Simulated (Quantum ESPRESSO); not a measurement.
**MnSb: parallel and opposed starts**

A self-consistent run ends on one state, which hangs on the start. Several orders of MnSb are started in Quantum ESPRESSO and their energies compared.

Method: PBEsol; plane waves with GBRV 1.5 PBEsol potentials, no spin-orbit coupling, in Quantum ESPRESSO 7.5.

This is a report of a sequence of runs, with most program output left out.

The database entry behind the starting cell differs from later determinations by our own check (a about 0.5 % long), so it need not match the best structure at ambient conditions.

### Step 1. Set-up

It takes space group P6_3/mmc (No. 194, hexagonal). The conventional cell has a = 4.150 Å, b = 4.150 Å, c = 5.780 Å, α = 90.00°, β = 90.00°, γ = 120.00°. Nearest to Mn lie 6 Sb at 2.80 Å and 2 Mn at 2.89 Å. Nearest to Sb lie 6 Mn at 2.80 Å. Farther neighbours are not listed.

The cell comes from the Crystallography Open Database.

### Step 2. Run 1 (ferro ++)

The signs are those of the starting moments on the seeded atoms, the atoms that are given a moment.

pw.in

```
&CONTROL
  calculation = 'scf'
  prefix = 'pwscf'
  outdir = './tmp'
  pseudo_dir = './pseudo'
  disk_io = 'nowf'
/
&SYSTEM
  ibrav = 0
  celldm(1) = 8
  nat = 4
  ntyp = 2
  ecutwfc = 40
  ecutrho = 280
  nbnd = 43
  occupations = 'smearing'
  smearing = 'fd'
  degauss = 0.0110248
  nspin = 2
  starting_magnetization(1) = 0.2333
  starting_magnetization(2) = 0
/
&ELECTRONS
  conv_thr = 8d-09
  electron_maxstep = 150
  mixing_beta = 0.3
/
ATOMIC_SPECIES
Mn     54.9380 mn_pbesol_v1.5.uspp.F.UPF
Sb    121.7600 sb_pbesol_v1.4.uspp.F.UPF
CELL_PARAMETERS alat
   0.9802954271496    0.0000000000000    0.0000000000000
  -0.4901477135748    0.8489607431240    0.0000000000000
   0.0000000000000    0.0000000000000    1.3653271250421
ATOMIC_POSITIONS crystal
Mn      0.0000000000    0.0000000000    0.0000000000
Mn      0.0000000000    0.0000000000    0.5000000000
Sb      0.3333333333    0.6666666667    0.2500000000
Sb      0.6666666667    0.3333333333    0.7500000000
K_POINTS automatic
12 12 8 0 0 0
```

On the command line:

```bash
> OMP_NUM_THREADS=1 mpirun -n 4 pw.x -nk 4 -in pw.in > pw.out
```

Run time: 3.6 min. Hardware: 4 MPI ranks of Intel Xeon at 2.50GHz (Skylake/Cascade Lake), shared host; peak memory 0.78 GiB; 14 min of CPU time.

Spin moment in the atom's sphere by atom:

| atom | spin moment in the atom's sphere (μB) |
| --- | --- |
| Mn1 | 3.42 |
| Mn2 | 3.42 |
| Sb3 | -0.12 |
| Sb4 | -0.12 |

Numbers from this step:

- smearing term TS: 0.1830 eV
- magnetization: 6.686 μB
- absolute magnetization: 7.545 μB
- final state: ferromagnetic

### Step 3. Run 2, typed as antiferro +−

Edit pw.in of step 2 so:

```diff
@@ -11,6 +11,6 @@
   nat = 4
-  ntyp = 2
+  ntyp = 3
   ecutwfc = 40
   ecutrho = 280
-  nbnd = 43
+  nbnd = 39
   occupations = 'smearing'
@@ -20,3 +20,4 @@
   starting_magnetization(1) = 0.2333
-  starting_magnetization(2) = 0
+  starting_magnetization(2) = -0.2333
+  starting_magnetization(3) = 0
 /
@@ -28,3 +29,4 @@
 ATOMIC_SPECIES
-Mn     54.9380 mn_pbesol_v1.5.uspp.F.UPF
+Mn1    54.9380 mn_pbesol_v1.5.uspp.F.UPF
+Mn2    54.9380 mn_pbesol_v1.5.uspp.F.UPF
 Sb    121.7600 sb_pbesol_v1.4.uspp.F.UPF
@@ -35,4 +37,4 @@
 ATOMIC_POSITIONS crystal
-Mn      0.0000000000    0.0000000000    0.0000000000
-Mn      0.0000000000    0.0000000000    0.5000000000
+Mn1     0.0000000000    0.0000000000    0.0000000000
+Mn2     0.0000000000    0.0000000000    0.5000000000
 Sb      0.3333333333    0.6666666667    0.2500000000
```

Run time: 5.2 min. Hardware: 4 MPI ranks; peak memory 0.86 GiB.

Spin moment in the atom's sphere by atom:

| atom | spin moment in the atom's sphere (μB) |
| --- | --- |
| Mn1 | 3.36 |
| Mn2 | -3.36 |
| Sb3 | 0.00 |
| Sb4 | 0.00 |

Numbers from this step:

```yaml
smearing_term_ts: 0.2587 eV
magnetization: 0 μB
absolute_magnetization: 7.269 μB
final_state: antiferromagnetic
```

### Step 4. Start 3: antiferro q=(0,1/2,0) +−+−

The cell is doubled to 8 atoms to hold this order. The wavevector q is in fractions of the reciprocal vectors of the crystal's primitive cell, as the cells of these inputs are built from it; moments change sign between cells as cos(2π q·R).

pw.in

```
&CONTROL
  calculation = 'scf'
  prefix = 'pwscf'
  outdir = './tmp'
  pseudo_dir = './pseudo'
  disk_io = 'nowf'
/
&SYSTEM
  ibrav = 0
  celldm(1) = 8
  nat = 8
  ntyp = 3
  ecutwfc = 40
  ecutrho = 280
  nbnd = 74
  occupations = 'smearing'
  smearing = 'fd'
  degauss = 0.0110248
  nspin = 2
  starting_magnetization(1) = 0.2333
  starting_magnetization(2) = -0.2333
  starting_magnetization(3) = 0
/
&ELECTRONS
  conv_thr = 1.6d-08
  electron_maxstep = 150
  mixing_beta = 0.3
/
ATOMIC_SPECIES
Mn1    54.9380 mn_pbesol_v1.5.uspp.F.UPF
Mn2    54.9380 mn_pbesol_v1.5.uspp.F.UPF
Sb    121.7600 sb_pbesol_v1.4.uspp.F.UPF
CELL_PARAMETERS alat
   0.9802954271496    0.0000000000000    0.0000000000000
  -0.9802954271496    1.6979214862480    0.0000000000000
   0.0000000000000    0.0000000000000    1.3653271250421
ATOMIC_POSITIONS crystal
Mn1     0.0000000000    0.0000000000    0.0000000000
Mn2     0.0000000000    0.5000000000    0.0000000000
Mn1     0.0000000000    0.0000000000    0.5000000000
Mn2     0.0000000000    0.5000000000    0.5000000000
Sb      0.3333333333    0.3333333334    0.2500000000
Sb      0.3333333333    0.8333333333    0.2500000000
Sb      0.6666666667    0.1666666666    0.7500000000
Sb      0.6666666667    0.6666666666    0.7500000000
K_POINTS automatic
12 6 8 0 0 0
```

Elapsed: 23 min, on 4 MPI ranks; peak memory 2.2 GiB.

Spin moment in the atom's sphere by atom:

| atom | spin moment in the atom's sphere (μB) |
| --- | --- |
| Mn1 | 3.27 |
| Mn2 | -3.27 |
| Mn3 | 3.27 |
| Mn4 | -3.27 |
| Sb5 | 0.03 |
| Sb6 | -0.03 |
| Sb7 | -0.03 |
| Sb8 | 0.03 |

Read from the output:

```yaml
smearing_term_ts: 0.4477 eV
magnetization: 0 μB
absolute_magnetization: 14.15 μB
final_state: antiferromagnetic
```

### Step 5. Energies of the orders

An order is kept where moments of 0.15 μB or more survive with the typed signs; meshes match where a doubled cell samples the same k points as the first cell.

Orders:

| start | final state | typed order kept | energy over the lowest (meV a seeded atom) | largest site moment (μB) | net moment (μB a cell of the first run) | mesh matched | CPU time (s) |
| --- | --- | --- | --- | --- | --- | --- | --- |
| ferro ++ | ferromagnetic | yes | 0 | 3.421 | 6.686 | yes | 831.6 |
| antiferro +- | antiferromagnetic | yes | 93.31 | 3.363 | 0 | yes | 1150 |
| antiferro q=(0,1/2,0) +-+- | antiferromagnetic | yes | 85.23 | 3.267 | 0 | yes | 5385 |

### Step 6. Couplings from the energies

E = −Σ J e·e over ordered pairs of unit vectors, so each pair counts twice. As many shells are taken as there are differences of energy, so the couplings are solved for and no residual tests the model; further shells are folded in, and shells whose pairs keep their relative signs in all orders cancel and are not probed. Couplings from the energies:

| pair | distance (Å) | neighbours an atom | J (meV) |
| --- | --- | --- | --- |
| Mn-Mn | 2.89 | 2 | 23.33 |
| Mn-Mn | 4.15 | 6 | 10.65 |

### Step 7. What came out

| Property | Result |
| --- | --- |
| lowest state found | ferromagnetic (from ferro ++) |
| largest site moment | 3.42 μB |
| next state with moments | antiferromagnetic, 85.2 meV a seeded atom higher |
| J of the weightiest shell (Mn-Mn, 4.15 Å; E = −Σ J e·e, ordered pairs) | 10.7 meV |

**Reading.** The smearing terms TS of the orders run from 91 to 129 meV a seeded atom, so the differences would change at a smaller width: an order with a larger TS is lowered more by the smearing. The largest moment changes by 4.5 % between the kept orders, as for well localised moments. This is the lowest of 3 collinear or spinless starts, no proof of the ground state. Energies are free energies at an electronic temperature of 1740 K, which lowers moments and differences where the moments are itinerant.

[Logs and program files are shortened in this print: banners, set-up blocks, solver, clock and traceback lines can be left out without a mark of their own.]

[Logs are printed without paths, hosts, clocks, repeated set-up lines and the standing remarks that a program may print on its own settings, such as how far it seeks lower states.]

[Hosts, paths, dates, database ids (printed as entryN), source tags and the programs' standing remarks are cut or masked in the printed files.]

[Where a cell is said to come from a database of computed structures, the database is the Materials Project.]
